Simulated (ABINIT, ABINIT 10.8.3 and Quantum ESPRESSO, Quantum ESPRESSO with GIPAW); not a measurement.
# Shieldings in RbBr in space group Pm-3m from a nuclear dipole's orbital moment

Wanted: shieldings of RbBr in space group Pm-3m from two unrelated programs, to see how far they agree and what the ZORA terms of the valence add.

Main program and level: ABINIT 10.8.3 and Quantum ESPRESSO with GIPAW; DFT, plane-wave PAW; levels as the steps name them.

**1. The starting structure**

Symmetry: Pm-3m, No. 221, cubic system. Conventional cell: a = 4.126 Å, b = 4.126 Å, c = 4.126 Å, α = 90.00°, β = 90.00°, γ = 90.00°. Nearest to Rb lie 8 Br at 3.57 Å. Nearest to Br lie 8 Rb at 3.57 Å. Farther neighbours and most contacts between anions are not listed.

**2. GIPAW: ground state**

The first road is linear response to a uniform field, which keeps the symmetry and yields every site at once.

A patched development version of Quantum ESPRESSO; PAW files made with ld1.x from the pslibrary 1.0.0 recipes.

File scf.in:

```
&control
  calculation = 'scf'
  prefix = 'x'
  outdir = './tmp/'
  pseudo_dir = './'
/
&system
  ibrav = 0
  nat = 2
  ntyp = 2
  ecutwfc = 65
  ecutrho = 390
  nbnd = 15
/
&electrons
  conv_thr = 1.0d-10
  mixing_beta = 0.7
  electron_maxstep = 100
/
ATOMIC_SPECIES
  Rb 85.468 Rb.pbe-spn-kjpaw_psl.1.0.0-gipaw.UPF
  Br 79.904 Br.pbe-dn-kjpaw_psl.1.0.0-gipaw.UPF
CELL_PARAMETERS angstrom
  4.12607730 0.00000000 0.00000000
  0.00000000 4.12607730 0.00000000
  0.00000000 0.00000000 4.12607730
ATOMIC_POSITIONS crystal
  Rb 0.00000000 0.00000000 0.00000000
  Br 0.50000000 0.50000000 0.50000000
K_POINTS automatic
  6 6 6 0 0 0
```

On the command line:

```sh
$ mpirun -np 8 pw.x -nk 8 -in scf.in > scf.out
```

Numbers of over 12 decimals in the logs are rounded to 6 here.

The program printed:

```text
[...]
as large as its charge; the limit is 4.5
     Functions over the limit replaced by smooth ones with the moment of the charge, as mend_augmentation asks: 1
     This moves results (see INPUT_PW). Waves and levels in the save fit builds from 8.0dev_s219 on
     using ibrav=0 with symmetry is DISCOURAGED, use correct ibrav instead

     bravais-lattice index     =            0
     lattice parameter (alat)  =       7.7972  a.u.
     unit-cell volume          =     474.0331 (a.u.)^3
     number of atoms/cell      =            2
     number of atomic types    =            2
     number of electrons       =        26.00
     number of Kohn-Sham states=           15
     kinetic-energy cutoff     =      65.0000  Ry
     charge density cutoff     =     390.0000  Ry
     scf convergence threshold =      1.0E-10
     mixing beta               =       0.7000
     number of iterations used =            8  plain     mixing
     Exchange-correlation= SLA-PW-PBX-PBC
                           (   1   4   3   4   0   0   0)
[...]
Rb                9.00    85.46800     Rb( 1.00)
     Br               17.00    79.90400     Br( 1.00)

     48 Sym. Ops., with inversion, found
[...]
number of k points=    20
[...]
Dense  grid:    61565 G-vectors     FFT dimensions: (  50,  50,  50)

     Smooth grid:    33401 G-vectors     FFT dimensions: (  45,  45,  45)

     Initial potential from superposition of free atoms

     starting charge      25.9771, renormalised to      26.0000
     Starting wfcs are   17 randomized atomic wfcs

     Self-consistent Calculation

     iteration #  1     ecut=    65.00 Ry     beta= 0.70
     Davidson diagonalization with overlap
     ethr =  1.00E-02,  avg # of iterations =  5.1

     Threshold (ethr) on eigenvalues was too large:
     Diagonalizing with lowered threshold

     Davidson diagonalization with overlap
     ethr =  1.89E-04,  avg # of iterations =  4.5

     total energy              =    -691.03246623 Ry
     estimated scf accuracy    <       0.04409378 Ry

     iteration #  2     ecut=    65.00 Ry     beta= 0.70
     Davidson diagonalization with overlap
     ethr =  1.70E-04,  avg # of iterations =  2.6

     total energy              =    -691.04397328 Ry
     estimated scf accuracy    <       0.00882888 Ry

     iteration #  3     ecut=    65.00 Ry     beta= 0.70
[...]
total energy              =    -691.04602676 Ry
     estimated scf accuracy    <       0.00021636 Ry

[...]
total energy              =    -691.04608368 Ry
[...]
iteration #  8     ecut=    65.00 Ry     beta= 0.70
     Davidson diagonalization with overlap
     ethr =  1.47E-12,  avg # of iterations =  3.6

     total energy              =    -691.04608368 Ry
     estimated scf accuracy    <          1.3E-10 Ry

     iteration #  9     ecut=    65.00 Ry     beta= 0.70
     Davidson diagonalization with overlap
     ethr =  4.94E-13,  avg # of iterations =  2.0

     The highest empty levels of an scf can be off by 1 eV or more

     End of self-consistent calculation
     [one-electron energies left out]

     highest occupied, lowest unoccupied level (ev):     3.3415    7.4236

!    total energy              =    -691.04608368 Ry
     total all-electron energy =    -11175.649649 Ry
     estimated scf accuracy    <          1.6E-12 Ry

     The total energy is the sum of the following terms:
     one-electron contribution =    -295.15111661 Ry
     hartree contribution      =     145.98281471 Ry
     xc contribution           =     -49.96344924 Ry
     ewald contribution        =    -166.11088239 Ry
     one-center paw contrib.   =    -325.80345015 Ry

     convergence has been achieved in   9 iterations
[...]
JOB DONE.
```

Run time: 12 s. Hardware: 8 MPI ranks of Arm Neoverse N1, shared host; peak memory 0.83 GiB; 97 s of CPU time.

**3. GIPAW: response**

File nmr.in:

```
&inputgipaw
  job = 'nmr'
  prefix = 'x'
  tmp_dir = './tmp/'
  restart_mode = 'from_scratch'
  verbosity = 'low'
  q_gipaw = 0.01
  spline_ps = .true.
  conv_threshold = 1.0d-11
  use_nmr_macroscopic_shape = .false.
  pawproj(1) = .true.
  pawproj(2) = .true.
/
```

On the command line:

```sh
$ mpirun -np 8 gipaw.x -in nmr.in > nmr.out
```

The program printed:

```text
[banner, memory and clock lines left out]
[a note of our patched build left out]

     Parallelizing q-star over 1 images

     IMPORTANT: XC functional enforced from input :
     Exchange-correlation= PBE
                           (   1   4   3   4   0   0   0)
     Any further DFT definition will be discarded
     Please, verify this is what you really want

     In Br.pbe-dn-kjpaw_psl.1.0.0-gipaw.UPF the largest augmentation function (projectors 1 and 2, L = 0) is 11.1 times
     as large as its charge; the limit is 4.5
     Functions over the limit replaced by smooth ones with the moment of the charge, as in the saved run: 1

[...]
projs nearly linearly dependent: l=0  n1,n2= 1, 2  s=  0.99581283
[...]
alpha_pv=    116.8370 eV

     spline_ps is .false., expect some extrapolation errors

     q-space interpolation up to    78.00 Rydberg

     GIPAW job: nmr
     NMR macroscopic correction: no
[...]
Computing the magnetic susceptibility     isolve=0    ethr=  0.1000E-10
     Starting from scratch
     k-point #    1 of    20      pool #  1    cpu time:       1.0
[...]
ATTENTION: ik=   4  ibnd= 14  eigenvalues differ too much!
        10.4431     10.2370
     ATTENTION: ik=   4  ibnd= 15  eigenvalues differ too much!
        10.9848     10.4431
     ATTENTION: ik=   4  ibnd= 14  eigenvalues differ too much!
        10.4431     10.2376
     ATTENTION: ik=   4  ibnd= 15  eigenvalues differ too much!
        10.9848     10.4432
     ATTENTION: ik=   4  ibnd= 14  eigenvalues differ too much!
        10.4431     10.2376
     ATTENTION: ik=   4  ibnd= 15  eigenvalues differ too much!
        10.9848     10.4432
     ATTENTION: ik=   4  ibnd= 14  eigenvalues differ too much!
        10.4431     10.2376
     ATTENTION: ik=   4  ibnd= 15  eigenvalues differ too much!
        10.9848     10.4432
     ATTENTION: ik=   4  ibnd= 14  eigenvalues differ too much!
        10.4431     10.2376
     ATTENTION: ik=   4  ibnd= 15  eigenvalues differ too much!
        10.9848     10.4432
     ATTENTION: ik=   4  ibnd= 14  eigenvalues differ too much!
        10.4431     10.2324
     ATTENTION: ik=   4  ibnd= 15  eigenvalues differ too much!
        10.9848     10.4323
     ATTENTION: ik=   4  ibnd= 14  eigenvalues differ too much!
        10.4431     10.2324
     ATTENTION: ik=   4  ibnd= 15  eigenvalues differ too much!
        10.9848     10.4323
[...]
End of magnetic susceptibility calculation

     f-sum rule (1st term):
           -19.5422          0.0000          0.0000
             0.0000        -19.5422          0.0000
             0.0000          0.0000        -19.5422

     f-sum rule (2nd term):
            -0.0831          0.0000          0.0000
             0.0000         -0.0831          0.0000
             0.0000          0.0000         -0.0831

     f-sum rule (should be   -19.6235):
           -19.6253          0.0000          0.0000
             0.0000        -19.6253          0.0000
             0.0000          0.0000        -19.6253

[... susceptibilities left out ...]
     Contributions to the NMR chemical shifts: -------------------------------

     Macroscopic shape contribution in ppm:                    0.00
             0.0000          0.0000          0.0000
             0.0000          0.0000          0.0000
             0.0000          0.0000          0.0000

     Core contribution in ppm:

     Atom  1  Rb  pos: (  0.000000  0.000000  0.000000)  core sigma:        3328.08
     Atom  2  Br  pos: (  0.500000  0.500000  0.500000)  core sigma:        2721.38

     Bare contribution in ppm:

     Atom  1  Rb  pos: (  0.000000  0.000000  0.000000)  bare sigma:         104.29
[...]
Atom  2  Br  pos: (  0.500000  0.500000  0.500000)  bare sigma:          99.20
[...]
Diamagnetic contribution in ppm:

     Atom  1  Rb  pos: (  0.000000  0.000000  0.000000)  dia sigma:         -15.96
[...]
Atom  2  Br  pos: (  0.500000  0.500000  0.500000)  dia sigma:         341.10
[...]
Paramagnetic contribution in ppm:

     Atom  1  Rb  pos: (  0.000000  0.000000  0.000000)  para sigma:       -1094.18
[...]
Atom  2  Br  pos: (  0.500000  0.500000  0.500000)  para sigma:        -137.65
[...]
Paramagnetic US occ-occ contribution in ppm:

     Atom  1  Rb  pos: (  0.000000  0.000000  0.000000)  para_oo sigma:          -0.62
[...]
Atom  2  Br  pos: (  0.500000  0.500000  0.500000)  para_oo sigma:          -1.06
[...]
Paramagnetic US L_R Q_R contribution in ppm:

     Atom  1  Rb  pos: (  0.000000  0.000000  0.000000)  para_lq sigma:         730.62
[...]
Atom  2  Br  pos: (  0.500000  0.500000  0.500000)  para_lq sigma:        -532.86
[...]
Total NMR chemical shifts in ppm: ---------------------------------------
     (adopting the Simpson convention for anisotropy and asymmetry)-----------

     Atom  1  Rb  pos: (  0.000000  0.000000  0.000000)  Total sigma:        3052.23
[...]
Rb      1    anisotropy:     -0.00    eta:    0.0000
[...]
Atom  2  Br  pos: (  0.500000  0.500000  0.500000)  Total sigma:        2490.12
[...]
Br      2    anisotropy:      0.00    eta:    0.0000
[...]
```

Wall time 2.1 min (8 MPI ranks); peak memory 0.58 GiB.

[end of part 1 of 2]

[Banner, clock, file and dataset-listing lines were taken out of the logs.]

[Logs are printed without paths, hosts, clocks, repeated set-up lines and the standing remarks that a program may print on its own settings, such as how far it seeks lower states.]

[Hosts, paths, dates, database ids (printed as entryN), source tags and the programs' standing remarks are cut or masked in the printed files.]

[This study's Quantum ESPRESSO runs used a patched development version (8.0dev).]
